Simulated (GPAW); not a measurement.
Two runs on PbS (R3m).

```xyz
2
Lattice="2.1127 1.2197 3.4519 -2.1127 1.2197 3.4519 0.0000 -2.4395 3.4519" Properties=species:S:1:pos:R:3 pbc="T T T"
Pb    0.0000    0.0000   10.1545
S     0.0000    0.0000    4.9193
```

The cell and positions are those that the Materials Project relaxed with its own functionals (PBE, PBE+U or r2SCAN), kept fixed. This is not the form that PbS usually takes at ambient conditions. Spin-orbit coupling is left out unless a run names it.

The first (GPAW, one-shot HSE06 on LDA, PAW, 4×4×4 mesh, static) moved the gap on the mesh from 0.29 eV to 0.86 eV.

Question: What gap does the second give (GPAW, one-shot Hartree-Fock on LDA, PAW, 4×4×4 mesh, static)?

4.63 eV, that is +3.77 eV from the first. Without screening, exchange opens the gap far too much.

The 4×4×4 mesh is coarse for this cell, which bears on the long-range parts of exchange and screening.

Measured cost of this study's runs, whether or not they are used above (GPAW, PbS, 2 atoms, cutoff 450 eV), all on 4 MPI ranks of Arm Neoverse V1, shared host:

| run | level | k-mesh | wall time |
| --- | --- | --- | --- |
| SCF | LDA | 8×8×8 | 10 s |
| hybrid levels | HSE06 on LDA | 4×4×4 | 3.3 s |
| hybrid levels | Hartree-Fock on LDA | 4×4×4 | 3.2 s |

Each time is that of one step. Some steps read the files of earlier runs, which need not all be listed here.

[Paths, hosts, dates, memory and timing lines, banners, echoed tables and standing remarks are left out of the program output.]

[Logs are printed without paths, hosts, clocks, repeated set-up lines and the standing remarks that a program may print on its own settings, such as how far it seeks lower states.]

[Runs of the session that timed out or met a known fault of the program may be left out.]

[Hosts, paths, dates, database ids (printed as entryN), source tags and the programs' standing remarks are cut or masked in the printed files.]
